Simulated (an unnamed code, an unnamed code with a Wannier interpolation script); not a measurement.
**From a coarse GW mesh to bands everywhere: SnS (Pnma)**

Aim: the G0W0 bands of SnS (Pnma) along the symmetry lines, with the gap off the mesh.

Calculated with the unnamed code; PBE, Wannier functions and G0W0, plane waves, PAW.

**What was measured.**

- Gap 1.16 eV: fundamental indirect gap E0 (VBM on Gamma-X to CBM on Gamma-Y); x-polarised optical absorption, Tauc plot; 20 K; bulk crystal (exfoliated Bridgman single crystal, intrinsic p-type) (“Linear dichroism of the optical properties of SnS and SnSe van der Waals crystals”, 2024, arxiv:2409.17412).

- Gap 1.39 eV: fundamental direct gap E0 on the Gamma-X line (zigzag direction), approximate; spectroscopic ellipsometry; 27 K; bulk crystal (single crystal, temperature-gradient growth) (“Anisotropic Behavior of Excitons in Single Crystal alpha-SnS”, 2020, arxiv:2007.03449).

- Gap 1.09 eV: fundamental indirect gap at room temperature; optical absorption; 300 K; bulk crystal (exfoliated Bridgman single crystal) (“Linear dichroism of the optical properties of SnS and SnSe van der Waals crystals”, 2024, arxiv:2409.17412).

- Gap 1.07 eV: experimental band gap of bulk SnS, quoted; ceramic (bulk SnS from earlier work) (quoted in “Enhanced Thermoelectric Performance of Tin(II) Sulfide Thin Films Prepared by Aerosol Assisted Chemical Vapor Deposition”, 2023, pmc:10131136).

- Gap 1.48 eV: direct optical gap for light polarized along armchair (y), Gamma-Y valley, Tauc plot; polarized reflection/transmission, direct Tauc plot; 300 K; bulk crystal (“Accessing valley degree of freedom in bulk Tin(II) sulfide at room temperature”, 2018, pmc:5899090).

This is a selection; 5 further reports are not listed.

This is a report of a sequence of runs, with most program output left out.

**1. The starting structure**

Symmetry: Pnma, No. 62, orthorhombic system. The conventional cell has a = 11.200 Å, b = 3.987 Å, c = 4.334 Å, α = 90.00°, β = 90.00°, γ = 90.00°. Nearest to Sn lie 3 S at 2.63 to 2.67 Å. S has 3 Sn at 2.63 to 2.67 Å nearest. Farther neighbours and most contacts between anions are not listed.

As a file:

```cif
data_structure
_symmetry_space_group_name_H-M 'Pnma'
_symmetry_Int_Tables_number 62
_cell_length_a 11.2000
_cell_length_b 3.9870
_cell_length_c 4.3340
_cell_angle_alpha 90.000
_cell_angle_beta 90.000
_cell_angle_gamma 90.000
_cell_volume 193.53
loop_
_atom_site_label
_atom_site_type_symbol
_atom_site_symmetry_multiplicity
_atom_site_Wyckoff_symbol
_atom_site_fract_x
_atom_site_fract_y
_atom_site_fract_z
_atom_site_occupancy
Sn1 Sn 4 c 0.11940 0.25000 0.11980 1
S1 S 4 c 0.85080 0.25000 0.47930 1
```

The cell and positions come from the Crystallography Open Database and are kept as given unless a step says otherwise. The default PAW set here is soft_2. Its files were made with PBE.

**2. PBE bands**

Levels along a band path, at the cheap level, show where the edges lie and whether the meshes to come will hold them.

This step: DFT, PBE, plane waves, PAW.

Contents of input.yaml:

```yaml
crystal:
  lattice:
    - [11.2, 0.0, 0.0]
    - [0.0, 3.987, 0.0]
    - [0.0, 0.0, 4.334]
  atoms:
    - { symbol: Sn, position: [0.1194, 0.25, 0.1198] }
    - { symbol: Sn, position: [0.3806, 0.75, 0.6198] }
    - { symbol: Sn, position: [0.6194, 0.25, 0.3802] }
    - { symbol: Sn, position: [0.8806, 0.75, 0.8802] }
    - { symbol: S, position: [0.8508, 0.25, 0.4793] }
    - { symbol: S, position: [0.6492, 0.75, 0.9793] }
    - { symbol: S, position: [0.3508, 0.25, 0.0207] }
    - { symbol: S, position: [0.1492, 0.75, 0.5207] }
kpoints:
  mp_grid: { grid: [2, 4, 4] }
  band_path:
    path:
      - [[0.0, 0.0, 0.0], [0.5, 0.0, 0.0], [0.5, 0.5, 0.0], [0.0, 0.5, 0.0], [0.0, 0.0, 0.0], [0.0, 0.0, 0.5], [0.5, 0.0, 0.5], [0.5, 0.5, 0.5], [0.0, 0.5, 0.5], [0.0, 0.0, 0.5]]
      - [[0.5, 0.0, 0.0], [0.5, 0.0, 0.5]]
      - [[0.0, 0.5, 0.0], [0.0, 0.5, 0.5]]
      - [[0.5, 0.5, 0.0], [0.5, 0.5, 0.5]]
    npoints: 10
hamiltonian:
  xc: pbe
scf:
  occupations: { method: fermi_dirac, width: 0.02 }
  n_extra_bands: 102
output:
  eigenvalues: true
  fatbands: true
  write_density: true
  write_potential: true
  elf: true
  volumetric_format: npy
```

Run with:

```
$ dft run input.yaml --threads 3 --pin off --max-ram 92160MiB --backend cuda --events-out ev --progress --plain --runs-dir out --devices 1 --max-vram 13GiB  # rebuilt from the run's record
```

It took 15 s on 1 × NVIDIA H100 80GB HBM3 (shared by 6 runs) with 3 threads of AMD EPYC 7R13 (Zen 3), shared host; peak memory 1.2 GiB; 27 s of CPU time.

This step gave:

| Property | Result |
| --- | --- |
| filled bands | 40 |
| gap | 0.8026 eV |
| valence top at | k = (0.000, 0.000, 0.450) |
| conduction bottom at | k = (0.000, 0.300, 0.000) |
| least direct gap | 0.9333 eV |

The gap is indirect, with the least direct gap 0.13 eV higher.

ELF in the ac plane at fractional y = 0.250, with atoms of Sn and S within 0.2 Å of it. It is the smooth field of the valence electrons, not physical close to the nuclei.

Ten even steps from '0' (0.00) to '9' (0.88), each cell a mean:
```
55443334896369840000000000000001
35554323689898620000000001222100
02332111367875200112110024665310
00000000124432101454321257898741
00000000001110014654432379878973
10000000000000026542233489404985
11121110000100035420012489515995
12332211124542124410012379989983
23322222368986313431122258999851
44200123699999722333322124676411
54100123897479841122221001221112
55300234894049951011110000000003
```
Columns run along a (11.2 Å), rows up along c (4.3 Å). Atoms in or near the plane, at fractional coordinates: Sn at (0.12, 0.12), Sn at (0.62, 0.38), S at (0.85, 0.48), S at (0.35, 0.02).

Valence density in the ac plane at fractional y = 0.250, with atoms of Sn and S within 0.2 Å of it. It is the smooth field of the valence electrons, not physical close to the nuclei.

Values in units of 1e0 e/Å³, 7 rows by 16 columns, each cell a mean:
```
0.2 0.6 0.7 0.2 0.5 0.9 0.8 0.2 0.0 0.0 0.0 0.0 0.0 0.1 0.1 0.1
0.1 0.1 0.1 0.1 0.2 0.4 0.3 0.1 0.0 0.1 0.1 0.1 0.1 0.3 0.2 0.1
0.0 0.0 0.0 0.0 0.0 0.1 0.1 0.1 0.1 0.5 0.5 0.2 0.5 0.9 0.7 0.2
0.1 0.1 0.1 0.1 0.0 0.0 0.1 0.1 0.4 4.2 4.9 0.6 0.8 0.6 0.9 0.3
0.1 0.6 0.7 0.2 0.1 0.2 0.1 0.1 0.5 6.5 7.6 0.7 0.5 0.9 0.8 0.2
0.4 5.4 6.4 0.6 0.4 0.8 0.7 0.2 0.2 1.0 1.2 0.2 0.1 0.3 0.2 0.1
0.5 5.5 6.4 0.7 0.8 0.6 0.9 0.3 0.1 0.1 0.1 0.1 0.0 0.1 0.1 0.1
```
Columns run along a (11.2 Å), rows up along c (4.3 Å). Atoms in or near the plane, at fractional coordinates: Sn at (0.12, 0.12), Sn at (0.62, 0.38), S at (0.85, 0.48), S at (0.35, 0.02).

**3. Wannier functions (S:3p Sn:5s Sn:5p) on 4×8×8**

Localised functions give a small Hamiltonian that interpolates between mesh points at no cost.

This step: maximally localised Wannier functions, PBE, plane waves, PAW.

input.yaml, the sections that differ from step 2:

```yaml
kpoints:
  mp_grid: { grid: [2, 4, 4] }
scf:
  occupations: { method: fixed }
  n_extra_bands: 102
output:
  wannier:
    kmesh: [4, 8, 8]
    projections:
      - { species: S, l: p, shell: 3 }
      - { species: Sn, l: s, shell: 5 }
      - { species: Sn, l: p, shell: 5 }
    minimise: true
    write_hr: true
    seedname: w
    conv_tol: 1.0e-07
    max_iter: 4000
    disentanglement:
      window: [-0.03, 15.84]
      frozen_window: [-0.03, 11.8]
      conv_tol: 1.0e-08
# crystal, hamiltonian: as in step 2
```

It took 21 s on 1 × NVIDIA H100 80GB HBM3 (shared by 6 runs) with 3 threads; peak memory 1.6 GiB.

This step gave:

```
gauge-invariant spread     : 65.70 Å²
diagonal spread            : 0.3379 Å²
off-diagonal spread        : 8.164 Å²
total spread               : 74.21 Å²
least projectability       : 0.3416
localisation steps         : 43
disentanglement steps      : 113
r.m.s. interpolation error : 0.001412 eV
r.m.s. error near the gap  : 0.001934 eV
```

Near the gap the model misses directly solved bands by 1.9 meV r.m.s. and by 24 meV at most in the window tested. This tests the starting bands, not the corrections carried with them.

Wannier functions, by row:

| function | x (Å) | y (Å) | z (Å) | spread (Å²) | nearest atom | distance (Å) |
| --- | --- | --- | --- | --- | --- | --- |
| 1 | 9.51 | 0.933 | 2.046 | 1.839 | S5 | 0.074 |
| 2 | 9.601 | 0.997 | 2.137 | 2 | S5 | 0.093 |
| 3 | 9.51 | 1.061 | 2.046 | 1.839 | S5 | 0.074 |
| 4 | 7.29 | 3.054 | 4.213 | 1.839 | S6 | 0.074 |
| 5 | 7.199 | 2.99 | 4.304 | 2 | S6 | 0.093 |
| 6 | 7.29 | 2.926 | 4.213 | 1.839 | S6 | 0.074 |
| 7 | 3.91 | 0.933 | 0.121 | 1.839 | S7 | 0.074 |
| 8 | 4.001 | 0.997 | 0.03 | 2 | S7 | 0.093 |
| 9 | 3.91 | 1.061 | 0.121 | 1.839 | S7 | 0.074 |
| 10 | 1.69 | 3.054 | 2.288 | 1.839 | S8 | 0.074 |
| 11 | 1.599 | 2.99 | 2.197 | 2 | S8 | 0.093 |
| 12 | 1.69 | 2.926 | 2.288 | 1.839 | S8 | 0.074 |
| 13 | 1.862 | 0.997 | 1.012 | 3.487 | Sn1 | 0.72 |
| 14 | 3.738 | 2.99 | 3.179 | 3.487 | Sn2 | 0.72 |
| 15 | 7.462 | 0.997 | 1.155 | 3.487 | Sn3 | 0.72 |
| 16 | 9.338 | 2.99 | 3.322 | 3.487 | Sn4 | 0.72 |
| 17 | 1.431 | 0.346 | 0.08 | 3.041 | Sn1 | 0.79 |
| 18 | 0.641 | 0.997 | 0.879 | 3.305 | Sn1 | 0.784 |
| 19 | 1.431 | 1.647 | 0.08 | 3.041 | Sn1 | 0.79 |
| 20 | 4.169 | 3.641 | 2.247 | 3.041 | Sn2 | 0.79 |
| 21 | 4.959 | 2.99 | 3.046 | 3.305 | Sn2 | 0.784 |
| 22 | 4.169 | 2.34 | 2.247 | 3.041 | Sn2 | 0.79 |
| 23 | 7.031 | 1.647 | 2.087 | 3.041 | Sn3 | 0.79 |
| 24 | 6.241 | 0.997 | 1.288 | 3.305 | Sn3 | 0.784 |
| 25 | 7.031 | 0.346 | 2.087 | 3.041 | Sn3 | 0.79 |
| 26 | 9.769 | 3.641 | 4.254 | 3.041 | Sn4 | 0.79 |
| 27 | 10.56 | 2.99 | 3.455 | 3.305 | Sn4 | 0.784 |
| 28 | 9.769 | 2.34 | 4.254 | 3.041 | Sn4 | 0.79 |

Frozen up to 3.50 eV; above it the model need not follow the bands. The electronic bands at the labelled points (eV, zero at the valence-band top):

| point | band 37 | band 38 | band 39 | band 40 | band 41 | band 42 | band 43 | band 44 |
| --- | --- | --- | --- | --- | --- | --- | --- | --- |
| Γ | -1.93 | -1.21 | -0.82 | -0.56 | 0.92 | 2.91 | 2.96 | 3.02 |
| halfway | -1.99 | -1.76 | -0.75 | -0.58 | 1.61 | 2.72 | 2.79 | 3.13 |
| X | -2.15 | -2.15 | -0.65 | -0.65 | 2.64 | 2.64 | 2.69 | 2.69 |
| halfway | -1.68 | -1.68 | -0.55 | -0.55 | 1.78 | 1.78 | 2.73 | 2.73 |
| S | -1.11 | -1.11 | -1.11 | -1.11 | 1.63 | 1.63 | 1.63 | 1.63 |
| halfway | -1.11 | -1.11 | -1.01 | -1.01 | 1.38 | 1.38 | 1.72 | 1.72 |
| Y | -1.04 | -1.04 | -0.95 | -0.95 | 1.25 | 1.25 | 1.65 | 1.65 |
| halfway | -1.76 | -0.86 | -0.80 | -0.27 | 1.15 | 1.41 | 2.52 | 2.63 |
| Γ | -1.93 | -1.21 | -0.82 | -0.56 | 0.92 | 2.91 | 2.96 | 3.02 |
| halfway | -1.37 | -1.18 | -0.59 | -0.30 | 1.38 | 1.48 | 2.47 | 2.59 |
| Z | -1.00 | -1.00 | -0.11 | -0.11 | 1.49 | 1.49 | 1.97 | 1.97 |
| halfway | -0.87 | -0.87 | -0.08 | -0.08 | 1.44 | 1.44 | 1.97 | 1.97 |
| U | -0.79 | -0.79 | -0.07 | -0.07 | 1.44 | 1.44 | 1.92 | 1.92 |
| halfway | -1.73 | -1.73 | -1.29 | -1.29 | 2.48 | 2.48 | 3.16 | 3.16 |
| R | -1.68 | -1.68 | -1.68 | -1.68 | 2.62 | 2.62 | 2.62 | 2.62 |
| halfway | -2.13 | -2.13 | -1.49 | -1.49 | 2.66 | 2.66 | 2.84 | 2.84 |
| T | -2.43 | -2.43 | -1.49 | -1.49 | 2.79 | 2.79 | 2.97 | 2.97 |
| halfway | -1.59 | -1.59 | -0.95 | -0.95 | 1.62 | 1.62 | 3.14 | 3.14 |
| Z | -1.00 | -1.00 | -0.11 | -0.11 | 1.49 | 1.49 | 1.97 | 1.97 |
| jump to X | -2.15 | -2.15 | -0.65 | -0.65 | 2.64 | 2.64 | 2.69 | 2.69 |
| halfway | -1.19 | -1.19 | -0.77 | -0.77 | 2.02 | 2.02 | 2.83 | 2.83 |
| U | -0.79 | -0.79 | -0.07 | -0.07 | 1.44 | 1.44 | 1.92 | 1.92 |
| jump to Y | -1.04 | -1.04 | -0.95 | -0.95 | 1.25 | 1.25 | 1.65 | 1.65 |
| halfway | -2.23 | -2.23 | -0.95 | -0.95 | 1.41 | 1.41 | 2.92 | 2.92 |
| T | -2.43 | -2.43 | -1.49 | -1.49 | 2.79 | 2.79 | 2.97 | 2.97 |
| jump to S | -1.11 | -1.11 | -1.11 | -1.11 | 1.63 | 1.63 | 1.63 | 1.63 |

The same for Kohn-Sham, solved directly:

```csv
point,band 37,band 38,band 39,band 40,band 41,band 42,band 43,band 44
Γ,-1.93,-1.21,-0.82,-0.56,0.92,2.91,2.96,3.02
X,-2.15,-2.15,-0.65,-0.65,2.64,2.64,2.69,2.69
S,-1.11,-1.11,-1.11,-1.11,1.63,1.63,1.63,1.63
Y,-1.04,-1.04,-0.95,-0.95,1.25,1.25,1.65,1.65
Γ,-1.93,-1.21,-0.82,-0.56,0.92,2.91,2.96,3.02
Z,-1.00,-1.00,-0.11,-0.11,1.49,1.49,1.97,1.97
U,-0.79,-0.79,-0.07,-0.07,1.44,1.44,1.92,1.92
R,-1.68,-1.68,-1.68,-1.68,2.62,2.62,2.62,2.62
T,-2.43,-2.43,-1.49,-1.49,2.79,2.79,2.97,2.97
Z,-1.00,-1.00,-0.11,-0.11,1.49,1.49,1.97,1.97
X,-2.15,-2.15,-0.65,-0.65,2.64,2.64,2.69,2.69
U,-0.79,-0.79,-0.07,-0.07,1.44,1.44,1.92,1.92
Y,-1.04,-1.04,-0.95,-0.95,1.25,1.25,1.65,1.65
T,-2.43,-2.43,-1.49,-1.49,2.79,2.79,2.97,2.97
```

**4. G0W0 at every point of the mesh: 2×4×4 mesh, 727 empty bands, screening to 140 eV**

G0W0 replaces the xc potential by the self-energy, built once from these orbitals. Only a window of levels is corrected, while the sums run over the empty bands that the input names.

This step: G0W0 on PBE, plane waves, PAW.

input.yaml, the sections that differ from step 3:

```yaml
scf:
  occupations: { method: fixed }
gw:
  n_empty_bands: 727
  ecut_chi: 140.0
  qp_bands: [v16, c10]
  screening: { model: contour_deformation }
# crystal, kpoints, hamiltonian: as in step 3
# output: removed
```

Wall time 98 s (1 × NVIDIA H100 80GB HBM3 (shared by 6 runs) with 3 threads); peak memory 2.5 GiB; 3 min of CPU time.

Numbers from this step:

* bands summed: 767
* RPA ε∞ on this mesh (eigenvalues): 12.51, 13.14, 17.37
* plane waves in the screening matrix: 735
* q-points in the mesh: 32
* G0W0 gap on the mesh: 1.328 eV
* k of the valence top: -0.5, 0, -0.5
* k of the conduction bottom: 0, 0, 0
* starting gap on the mesh: 0.9894 eV
* Z at the valence top: 0.7565
* Z at the conduction bottom: 0.7773
* least direct G0W0 gap on the computed points: 1.782 eV

The gap on the mesh goes from 0.99 eV to 1.33 eV, a correction of +0.34 eV. Between the two edge states, bare exchange in place of the xc potential would open the gap by 4.16 eV, and correlation takes back 3.83 eV. The start differs from the 0.80 eV found before because this mesh misses an edge.

**5. Interpolating the corrections**

A script adds the corrections, carried to the Wannier functions and back, to the PBE levels, along the path and on a 4×13×13 mesh.

| Item | Value |
| --- | --- |
| G0W0 gap over the zone | 0.9620 eV |
| starting gap over the zone | 0.7580 eV |
| least direct G0W0 gap | 1.161 eV |
| G0W0 gap on the mesh | 1.328 eV |
| valence width, start | 8.183 eV |
| valence width, G0W0 | 8.341 eV |
| gap by a rigid shift | 1.097 eV |

Levels solved directly plus the interpolated quasiparticle correction. Limits: finite bands, cutoff and mesh; no spin-orbit coupling; coarse k mesh. Quasiparticle bands along the path, in eV, zero at the valence-band top of each set:

```
    point  band 37  band 38  band 39  band 40  band 41  band 42
        Γ    -2.05    -1.35    -0.94    -0.65     1.22     3.22
  halfway    -2.11    -1.88    -0.86    -0.67     1.91     3.06
        X    -2.27    -2.27    -0.74    -0.74     3.01     3.01
  halfway    -1.82    -1.82    -0.65    -0.65     2.09     2.09
        S    -1.25    -1.25    -1.25    -1.25     1.95     1.95
  halfway    -1.24    -1.24    -1.17    -1.17     1.69     1.69
        Y    -1.17    -1.17    -1.11    -1.11     1.54     1.54
  halfway    -1.90    -0.99    -0.94    -0.35     1.43     1.74
        Γ    -2.05    -1.35    -0.94    -0.65     1.22     3.22
  halfway    -1.53    -1.26    -0.67    -0.37     1.72     1.79
        Z    -1.09    -1.09    -0.13    -0.13     1.79     1.79
  halfway    -0.96    -0.96    -0.12    -0.12     1.74     1.74
        U    -0.88    -0.88    -0.11    -0.11     1.76     1.76
  halfway    -1.88    -1.88    -1.44    -1.44     2.89     2.89
        R    -1.84    -1.84    -1.84    -1.84     2.97     2.97
  halfway    -2.30    -2.30    -1.64    -1.64     3.02     3.02
        T    -2.61    -2.61    -1.65    -1.65     3.17     3.17
  halfway    -1.73    -1.73    -1.08    -1.08     1.97     1.97
        Z    -1.09    -1.09    -0.13    -0.13     1.79     1.79
jump to X    -2.27    -2.27    -0.74    -0.74     3.01     3.01
  halfway    -1.30    -1.30    -0.85    -0.85     2.39     2.39
        U    -0.88    -0.88    -0.11    -0.11     1.76     1.76
jump to Y    -1.17    -1.17    -1.11    -1.11     1.54     1.54
  halfway    -2.38    -2.38    -1.09    -1.09     1.74     1.74
        T    -2.61    -2.61    -1.65    -1.65     3.17     3.17
jump to S    -1.25    -1.25    -1.25    -1.25     1.95     1.95
```

The same for PBE:

```
point  band 37  band 38  band 39  band 40  band 41  band 42
    Γ    -1.93    -1.21    -0.82    -0.56     0.92     2.91
    X    -2.15    -2.15    -0.65    -0.65     2.64     2.64
    S    -1.11    -1.11    -1.11    -1.11     1.63     1.63
    Y    -1.04    -1.04    -0.95    -0.95     1.25     1.25
    Γ    -1.93    -1.21    -0.82    -0.56     0.92     2.91
    Z    -1.00    -1.00    -0.11    -0.11     1.49     1.49
    U    -0.79    -0.79    -0.07    -0.07     1.44     1.44
    R    -1.68    -1.68    -1.68    -1.68     2.62     2.62
    T    -2.43    -2.43    -1.49    -1.49     2.79     2.79
    Z    -1.00    -1.00    -0.11    -0.11     1.49     1.49
    X    -2.15    -2.15    -0.65    -0.65     2.64     2.64
    U    -0.79    -0.79    -0.07    -0.07     1.44     1.44
    Y    -1.04    -1.04    -0.95    -0.95     1.25     1.25
    T    -2.43    -2.43    -1.49    -1.49     2.79     2.79
```

The density of states has structure finer than the step of the table below, so its rows give means over 0.5 eV, whole bins alone (the curve runs from -9 to 3.7 eV). Peaks (eV: height): G0W0 -6.80: 4.95, -2.30: 7.74, -0.80: 5.52, 3.60: 7.36; PBE -6.70: 5.06, -2.20: 7.90, -0.70: 5.90, 3.20: 7.65.

Wannier model on a dense mesh, Gaussian width 0.15 eV. Limits: finite bands, cutoff and mesh; no spin-orbit coupling; coarse k mesh. The density of states by energy, zero at the valence-band top of each set; means over each step; values in states/eV/cell:

| energy (eV) | G0W0 | PBE |
| --- | --- | --- |
| -8.5 | 0.184 | 0.0250 |
| -8.0 | 2.67 | 1.49 |
| -7.5 | 4.05 | 3.86 |
| -7.0 | 4.38 | 4.29 |
| -6.5 | 2.61 | 3.76 |
| -6.0 | 1.16 | 1.38 |
| -5.5 | 0.859 | 0.873 |
| -5.0 | 2.39 | 1.72 |
| -4.5 | 4.11 | 3.77 |
| -4.0 | 5.09 | 4.70 |
| -3.5 | 5.81 | 5.77 |
| -3.0 | 5.93 | 5.85 |
| -2.5 | 7.12 | 6.82 |
| -2.0 | 4.94 | 6.00 |
| -1.5 | 4.59 | 4.21 |
| -1.0 | 5.07 | 5.36 |
| -0.5 | 2.76 | 3.77 |
| 0.0 | 0.269 | 0.357 |
| 0.5 | 6.8e-4 | 0.0110 |
| 1.0 | 0.139 | 0.715 |
| 1.5 | 1.50 | 3.27 |
| 2.0 | 3.92 | 4.81 |
| 2.5 | 4.60 | 4.92 |
| 3.0 | 4.95 | 6.75 |

Corrections by starting level (eV, on the run's own energy scale, so only their differences matter):

```
start  correction
-7.94       −0.51
-7.11       −0.53
-5.95       −0.48
-4.28       −0.49
-3.33       −0.50
-2.97       −0.49
-2.38       −0.49
-1.90       −0.47
-1.22       −0.50
-0.48       −0.45
 0.00       −0.39
 1.48       −0.02
 1.72       −0.01
 2.62       +0.01
 3.04       +0.05
 3.62       +0.07
 4.57       +0.08
 5.09       +0.09
```

[end of part 1 of 2]

[Paths, hosts, dates, memory and timing lines, banners, echoed tables and standing remarks are left out of the program output.]

[Logs are printed without paths, hosts, clocks, repeated set-up lines and the standing remarks that a program may print on its own settings, such as how far it seeks lower states.]

[Runs of the session that timed out or met a known fault of the program may be left out.]

[Hosts, paths, dates, database ids (printed as entryN), source tags and the programs' standing remarks are cut or masked in the printed files.]
